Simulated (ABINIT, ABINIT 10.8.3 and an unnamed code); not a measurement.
**Do two plane-wave codes agree on Be3N2 (R3m)?**

Wanted: a cross-check of GW on Be3N2 (R3m) between programs and kinds of potentials.

Main program and level: ABINIT 10.8.3 and the unnamed code; LDA and many-body steps on it, plane waves.

**1. Set-up**

It takes space group R3m (No. 160, trigonal). The conventional cell has a = 2.840 Å, b = 2.840 Å, c = 14.599 Å, α = 90.00°, β = 90.00°, γ = 120.00°. Nearest to Be lie 3 N at 1.65 Å. Be has 4 N at 1.66 to 1.84 Å nearest. Nearest to Be lie 4 N at 1.68 to 1.78 Å. Nearest to N lie 5 Be at 1.65 to 1.68 Å. Nearest to N lie 6 Be at 1.78 to 1.84 Å. Farther neighbours and most contacts between anions are not listed.

The cell and positions are those that the Materials Project relaxed with its own functionals (PBE, PBE+U or r2SCAN), kept fixed.

**2. Empty states on the mesh, 4×4×4 mesh, 120 bands**

This step: ABINIT 10.8.3; DFT, LDA, plane waves, norm-conserving pseudopotentials.

The sums over transitions need many empty states on a uniform mesh; this step solves for them.

Contents of run.abi:

```
acell 3*1.0 Angstrom
rprim 
  1.419805055509 0.819724830995 4.866215662800
  -1.419805055509 0.819724830995 4.866215662800
  -0.000000000000 -1.639449661990 4.866215662800
ntypat 2
znucl 4 7
natom 5
typat 1 1 1 2 2
xred 
  0.859001080000 0.859001080000 0.859001080000
  0.317694560000 0.317694560000 0.317694560000
  0.088806770000 0.088806770000 0.088806770000
  0.204162680000 0.204162680000 0.204162680000
  0.708434910000 0.708434910000 0.708434910000
pp_dirpath "pseudos"
pseudos "Be.upf, N.upf"
ecut 38
ngkpt 4 4 4
nshiftk 1
shiftk 0 0 0
kptopt 1
chksymbreak 0
irdden 1
istwfk *1
nband 120
prtvol 0
optdriver 6
gwr_task "HDIAGO"
paral_kgb 0
occopt 1
indata_prefix "in"
outdata_prefix "out"
tmpdata_prefix "tmp"
```

Command:

```
$ OMP_NUM_THREADS=1 mpirun -n 4 abinit run.abi > log
```

Output:

```text
.Version 10.8.3 of ABINIT. v10.8.2 released Aug 2026.

 Symmetries : space group R3 m (#160); Bravais hR (rhombohedral)
[... echo of the input left out ...]
== DATASET  1 ==================================================================
-   mpi_nproc: 4, omp_nthreads: 1 (-1 if OMP is not activated)

--- !DatasetInfo
iteration_state: {dtset: 1, }
dimensions: {natom: 5, nkpt: 13, mband: 120, nsppol: 1, nspinor: 1, nspden: 1, mpw: 2590, }
cutoff_energies: {ecut:  38.0, pawecutdg:  -1.0, }
[...]
Indirect band gap semiconductor
 Fundamental gap:     2.731 (eV)
   VBM:     5.933 (eV) at k: [ 0.0000E+00,  0.0000E+00,  0.0000E+00]
   CBM:     8.664 (eV) at k: [ 5.0000E-01,  5.0000E-01,  0.0000E+00]
 Direct gap:         3.792 (eV) at k: [ 5.0000E-01,  5.0000E-01,  0.0000E+00]

== END DATASET(S) ==============================================================
================================================================================

 -outvars: echo values of variables after computation  --------
           etotal      0.0000000000E+00
            nband         120
             nkpt          13
          spgroup         160
 [... the other variables as echoed above ...]

 Calculation completed.
```

Wall time 58 s (4 MPI ranks of Arm Neoverse V2, shared host); peak memory 1.7 GiB; 3.9 min of CPU time.

This step gave:

```yaml
gap: 2.731 eV
k_of_the_valence_top: 0, 0, 0
k_of_the_conduction_bottom: 0.5, 0.5, 0
least_direct_gap: 3.792 eV
k_points_computed: 13
lowest_point_of_the_top_converged_band_above_the_valence_top: 101.1136 eV
```

On this mesh the gap is 2.731 eV.

The density comes from a self-consistent run that is not shown.

**3. Screening, 4×4×4 mesh, 52 bands, screening to 141.5 eV**

The RPA dielectric matrix is built and inverted for each q.

This step: RPA screening on LDA, plane waves, norm-conserving pseudopotentials.

run.abi, as its differences from that of step 2:

```diff
@@ -23,10 +23,11 @@
 chksymbreak 0
-irdden 1
 istwfk *1
-nband 120
-prtvol 0
-optdriver 6
-gwr_task "HDIAGO"
-paral_kgb 0
 occopt 1
+irdwfk 1
+optdriver 3
+nband 52
+ecuteps 5.2
+inclvkb 2
+awtr 1
+symchi 1
 indata_prefix "in"
```

Output:

```text
.Version 10.8.3 of ABINIT. v10.8.2 released Aug 2026.

 Symmetries : space group R3 m (#160); Bravais hR (rhombohedral)
[... echo of the input left out ...]
== DATASET  1 ==================================================================
-   mpi_nproc: 4, omp_nthreads: 1 (-1 if OMP is not activated)

--- !DatasetInfo
iteration_state: {dtset: 1, }
dimensions: {natom: 5, nkpt: 13, mband: 52, nsppol: 1, nspinor: 1, nspden: 1, mpw: 2590, }
cutoff_energies: {ecut:  38.0, pawecutdg:  -1.0, }
electrons: {nelect:   2.20000000E+01, charge:   0.00000000E+00, occopt:   1.00000000E+00, tsmear:   1.00000000E-02, }

 SCREENING: Calculation of the susceptibility and dielectric matrices

 Based on a program developped by R.W. Godby, V. Olevano, G. Onida, and L. Reining.
 Incorporated in ABINIT by V. Olevano, G.-M. Rignanese, and M. Torrent.
.Using double precision arithmetic ; gwpc =  8

[... cell and pseudopotentials left out ...]
--------------------------------------------------------------------------------

 ==== K-mesh for the wavefunctions ====
 Number of points in the irreducible wedge :    13
[... list of points left out ...]
 Together with  6 symmetry operations and time-reversal symmetry
 yields    64 points in the full Brillouin Zone.

 ==== Q-mesh for the screening function ====
 Number of points in the irreducible wedge :    13
[... list of points left out ...]
 Together with  6 symmetry operations and time-reversal symmetry
 yields    64 points in the full Brillouin Zone.

 setmesh: FFT mesh size selected  =    40x   40x   40
          total number of points  =        64000

 vcoul_init : cutoff-mode = AUXILIARY_FUNCTION
 q-points for optical limit:   1
     1)      0.000010    0.000020    0.000030

- screening: taking advantage of time-reversal symmetry
- Maximum band index for partially occupied states nbvw = 11
- Remaining bands to be divided among processors   nbcw = 41
- Number of bands treated by each node ~10

 Number of electrons calculated from density =   22.0000; Expected =   22.0000
 average of density, n =  0.095937
 r_s =    1.3551
 omega_plasma =   29.8778 [eV]

 calculating chi0 at frequencies [eV] :
  1    0.000000E+00    0.000000E+00
  2    0.000000E+00    2.987782E+01

--------------------------------------------------------------------------------
  q-point number  1        q = ( 0.000000, 0.000000, 0.000000) [r.l.u.]
--------------------------------------------------------------------------------
[... chi0 elements left out ...]
 For q-point:  0.000010 0.000020 0.000030
  dielectric constant =   4.7641
  dielectric constant without local fields =   5.1741

  Average fulfillment of the sum rule on Im[epsilon] for q-point    1 :     56.60  [%]
[... wings left out ...]
  q-point number  2        q = ( 0.250000, 0.000000, 0.000000) [r.l.u.]
--------------------------------------------------------------------------------
[... chi0 elements left out ...]
  Average fulfillment of the sum rule on Im[epsilon] for q-point    2 :     66.92  [%]

 [... 11 further q-points ...]
```

Elapsed: 44 s, on 4 MPI ranks; peak memory 1.5 GiB.

Numbers from this step:

| Item | Value |
| --- | --- |
| ε∞ with local fields, on this mesh, along the program's q direction | 4.764 |
| the same without local fields | 5.174 |
| plasma frequency | 29.88 eV |
| plane waves in the screening matrix | 129 |

Local fields lower ε∞ by 8 %.

**4. ABINIT, norm-conserving, Godby-Needs plasmon pole**

The self-energy is evaluated for the states that the input lists, and the levels follow from it, in one-shot runs by the linearised quasiparticle equation.

This step: G0W0 on LDA, plane waves, norm-conserving pseudopotentials.

run.abi, as its differences from that of step 3:

```diff
@@ -26,8 +26,17 @@
 irdwfk 1
-optdriver 3
+optdriver 4
 nband 52
+gwcalctyp 0
+ecutsigx 38
+symsigma 1
+nkptgw 2
+kptgw 
+  0.0000000000 0.0000000000 0.0000000000
+  0.5000000000 0.5000000000 0.0000000000
+bdgw 
+  10 13
+  10 13
 ecuteps 5.2
-inclvkb 2
-awtr 1
-symchi 1
+irdscr 1
+ppmodel 1
 indata_prefix "in"
```

Output:

```text
.Version 10.8.3 of ABINIT. v10.8.2 released Aug 2026.

 Symmetries : space group R3 m (#160); Bravais hR (rhombohedral)
[... echo of the input left out ...]
== DATASET  1 ==================================================================
-   mpi_nproc: 4, omp_nthreads: 1 (-1 if OMP is not activated)

--- !DatasetInfo
iteration_state: {dtset: 1, }
dimensions: {natom: 5, nkpt: 13, mband: 52, nsppol: 1, nspinor: 1, nspden: 1, mpw: 2590, }
cutoff_energies: {ecut:  38.0, pawecutdg:  -1.0, }
electrons: {nelect:   2.20000000E+01, charge:   0.00000000E+00, occopt:   1.00000000E+00, tsmear:   1.00000000E-02, }

 SIGMA: Calculation of the GW corrections

 Based on a program developped by R.W. Godby, V. Olevano, G. Onida, and L. Reining.
 Incorporated in ABINIT by V. Olevano, G.-M. Rignanese, and M. Torrent.
.Using double precision arithmetic ; gwpc =  8

[... cell and pseudopotentials left out ...]
--------------------------------------------------------------------------------

 ==== K-mesh for the wavefunctions ====
 Number of points in the irreducible wedge :    13
[... list of points left out ...]
 Together with  6 symmetry operations and time-reversal symmetry
 yields    64 points in the full Brillouin Zone.

 ==== Q-mesh for screening function ====
 Number of points in the irreducible wedge :    13
[... list of points left out ...]
 Together with  6 symmetry operations and time-reversal symmetry
 yields    64 points in the full Brillouin Zone.

 vcoul_init : cutoff-mode = AUXILIARY_FUNCTION
 q-points for optical limit:   1
     1)      0.000010    0.000020    0.000030
 setmesh: FFT mesh size selected  =    54x   54x   54
          total number of points  =       157464

 Number of electrons calculated from density =   22.0000; Expected =   22.0000
 average of density, n =  0.095937
 r_s =    1.3551
 omega_plasma =   29.8778 [eV]

 === KS Band Gaps ===
  >>>> For spin  1
   Minimum direct gap =   3.7920 [eV], located at k-point      :   0.5000  0.5000  0.0000
   Fundamental gap    =   2.7311 [eV], Top of valence bands at :   0.0000  0.0000  0.0000
                                       Bottom of conduction at :   0.5000  0.5000  0.0000
 SIGMA fundamental parameters:
 PLASMON POLE MODEL  1
 number of plane-waves for SigmaX                 2557
 number of plane-waves for SigmaC and W            129
 number of plane-waves for wavefunctions          2557
 number of bands                                    52
 number of independent spin polarizations            1
 number of spinorial components                      1
 number of k-points in IBZ                          13
 number of q-points in IBZ                          13
 number of symmetry operations                       6
 number of k-points in BZ                           64
 number of q-points in BZ                           64
 number of frequencies for dSigma/dE                 9
 frequency step for dSigma/dE [eV]                0.25
 number of omega for Sigma on real axis              0
 max omega for Sigma on real axis  [eV]           0.00
 zcut for avoiding poles [eV]                     0.10

 EPSILON^-1 parameters (SCR file):
 dimension of the eps^-1 matrix on file            129
 dimension of the eps^-1 matrix used               129
 number of plane-waves for wavefunctions          2557
 number of bands                                    52
 number of q-points in IBZ                          13
 number of frequencies                               2
 number of real frequencies                          1
 number of imag frequencies                          1

 matrix elements of self-energy operator (all in [eV])

 Perturbative Calculation

--- !SelfEnergy_ee
iteration_state: {dtset: 1, }
kpoint     : [   0.000,    0.000,    0.000, ]
spin       : 1
KS_gap     :    6.136
QP_gap     :    7.716
Delta_QP_KS:    1.580
data: !SigmaeeData |
     Band     E0 <VxcDFT>   SigX SigC(E0)      Z dSigC/dE  Sig(E)    E-E0       E
       10   5.933 -17.556 -21.694   3.619   0.807  -0.239 -17.975  -0.419   5.514
       11   5.933 -17.556 -21.694   3.619   0.807  -0.239 -17.975  -0.419   5.514
       12  12.069 -13.924  -8.230  -4.281   0.821  -0.217 -12.764   1.160  13.229
       13  13.753 -13.224  -6.984  -4.424   0.831  -0.203 -11.714   1.510  15.263

--- !SelfEnergy_ee
iteration_state: {dtset: 1, }
kpoint     : [   0.500,    0.500,    0.000, ]
spin       : 1
KS_gap     :    3.792
QP_gap     :    5.251
Delta_QP_KS:    1.459
data: !SigmaeeData |
     Band     E0 <VxcDFT>   SigX SigC(E0)      Z dSigC/dE  Sig(E)    E-E0       E
       10   4.591 -16.867 -21.327   3.787   0.805  -0.242 -17.408  -0.541   4.050
       11   4.872 -16.774 -20.801   3.479   0.805  -0.242 -17.216  -0.442   4.431
       12   8.664 -11.330  -6.467  -3.657   0.844  -0.185 -10.313   1.018   9.682
       13  13.575 -11.850  -5.860  -4.316   0.842  -0.188 -10.441   1.409  14.984

== END DATASET(S) ==============================================================
================================================================================

 -outvars: echo values of variables after computation  --------
           etotal      0.0000000000E+00
            nband          52
             nkpt          13
          spgroup         160
 [... the other variables as echoed above ...]

 Calculation completed.
```

It took 5.3 s on 4 MPI ranks; peak memory 0.67 GiB; 21 s of CPU time.

This step gave:

| Property | Result |
| --- | --- |
| G0W0 gap on the points computed | 4.168 eV |
| starting gap on the mesh | 2.731 eV |
| k of the valence top | 0, 0, 0 |
| k of the conduction bottom | 0.5, 0.5, 0 |
| Z at the valence top | 0.807 |
| Z at the conduction bottom | 0.844 |
| least direct G0W0 gap on the computed points | 5.251 eV |

The gap on the mesh goes from 2.73 eV to 4.17 eV, a correction of +1.44 eV.

**5. Screening, 4×4×4 mesh, 52 bands, screening to 141.5 eV**

This step: RPA screening on LDA, plane waves, norm-conserving pseudopotentials.

run.abi, as its differences from that of step 4:

```diff
@@ -26,17 +26,14 @@
 irdwfk 1
-optdriver 4
+optdriver 3
 nband 52
-gwcalctyp 0
-ecutsigx 38
-symsigma 1
-nkptgw 2
-kptgw 
-  0.0000000000 0.0000000000 0.0000000000
-  0.5000000000 0.5000000000 0.0000000000
-bdgw 
-  10 13
-  10 13
 ecuteps 5.2
-irdscr 1
-ppmodel 1
+inclvkb 2
+awtr 1
+symchi 1
+gwcalctyp 2
+nfreqre 16
+freqremax 40 eV
+nfreqim 8
+spmeth 1
+nomegasf 120
 indata_prefix "in"
```

Output:

```text
.Version 10.8.3 of ABINIT. v10.8.2 released Aug 2026.

 Symmetries : space group R3 m (#160); Bravais hR (rhombohedral)
[... echo of the input left out ...]
== DATASET  1 ==================================================================
-   mpi_nproc: 4, omp_nthreads: 1 (-1 if OMP is not activated)

--- !DatasetInfo
iteration_state: {dtset: 1, }
dimensions: {natom: 5, nkpt: 13, mband: 52, nsppol: 1, nspinor: 1, nspden: 1, mpw: 2590, }
cutoff_energies: {ecut:  38.0, pawecutdg:  -1.0, }
electrons: {nelect:   2.20000000E+01, charge:   0.00000000E+00, occopt:   1.00000000E+00, tsmear:   1.00000000E-02, }

 SCREENING: Calculation of the susceptibility and dielectric matrices

 Based on a program developped by R.W. Godby, V. Olevano, G. Onida, and L. Reining.
 Incorporated in ABINIT by V. Olevano, G.-M. Rignanese, and M. Torrent.
.Using double precision arithmetic ; gwpc =  8

[... cell and pseudopotentials left out ...]
--------------------------------------------------------------------------------

 ==== K-mesh for the wavefunctions ====
 Number of points in the irreducible wedge :    13
[... list of points left out ...]
 Together with  6 symmetry operations and time-reversal symmetry
 yields    64 points in the full Brillouin Zone.

 ==== Q-mesh for the screening function ====
 Number of points in the irreducible wedge :    13
[... list of points left out ...]
 Together with  6 symmetry operations and time-reversal symmetry
 yields    64 points in the full Brillouin Zone.

 setmesh: FFT mesh size selected  =    40x   40x   40
          total number of points  =        64000

 vcoul_init : cutoff-mode = AUXILIARY_FUNCTION
 q-points for optical limit:   1
     1)      0.000010    0.000020    0.000030

- screening: taking advantage of time-reversal symmetry
- Maximum band index for partially occupied states nbvw = 11
- Remaining bands to be divided among processors   nbcw = 41
- Number of bands treated by each node ~10

 Number of electrons calculated from density =   22.0000; Expected =   22.0000
 average of density, n =  0.095937
 r_s =    1.3551
 omega_plasma =   29.8778 [eV]

 calculating chi0 at frequencies [eV] :
  1    0.000000E+00    0.000000E+00
  2    2.666667E+00    0.000000E+00
  3    5.333333E+00    0.000000E+00
[...]
23    0.000000E+00    7.609361E+01
 24    0.000000E+00    1.071406E+02

--------------------------------------------------------------------------------
  q-point number  1        q = ( 0.000000, 0.000000, 0.000000) [r.l.u.]
--------------------------------------------------------------------------------
[... chi0 elements left out ...]
  [... further frequencies ...]

 No. of calculated frequencies >  15, stop printing
 For q-point:  0.000010 0.000020 0.000030
  dielectric constant =   4.7928
  dielectric constant without local fields =   5.2072

  Average fulfillment of the sum rule on Im[epsilon] for q-point    1 :     56.59  [%]
[... wings left out ...]
  q-point number  2        q = ( 0.250000, 0.000000, 0.000000) [r.l.u.]
--------------------------------------------------------------------------------
[... chi0 elements left out ...]
  [... further frequencies ...]

 No. of calculated frequencies >  15, stop printing
  Average fulfillment of the sum rule on Im[epsilon] for q-point    2 :     66.92  [%]

 [... 11 further q-points ...]
```

The job ended after 49 s (4 MPI ranks; peak memory 1.6 GiB).

This step gave:

```
ε∞ with local fields, on this mesh, along the program's q direction : 4.793
the same without local fields                                       : 5.207
plasma frequency                                                    : 29.88 eV
plane waves in the screening matrix                                 : 129
```

[end of part 1 of 2]

[Paths, hosts, dates, memory and timing lines, banners, echoed tables and standing remarks are left out of the program output.]

[Logs are printed without paths, hosts, clocks, repeated set-up lines and the standing remarks that a program may print on its own settings, such as how far it seeks lower states.]

[Runs of the session that timed out or met a known fault of the program may be left out.]

[Hosts, paths, dates, database ids (printed as entryN), source tags and the programs' standing remarks are cut or masked in the printed files.]

[G0W0 gaps are taken among the corrected bands and points alone; a level outside them can change the order at an edge.]

[Where the unnamed code stands beside ABINIT at settings called matched, ABINIT's density can come from a denser mesh and the files from another edition; pairs whose starting gaps differed by over 0.03 eV were left out, so agreement reads better than it is.]
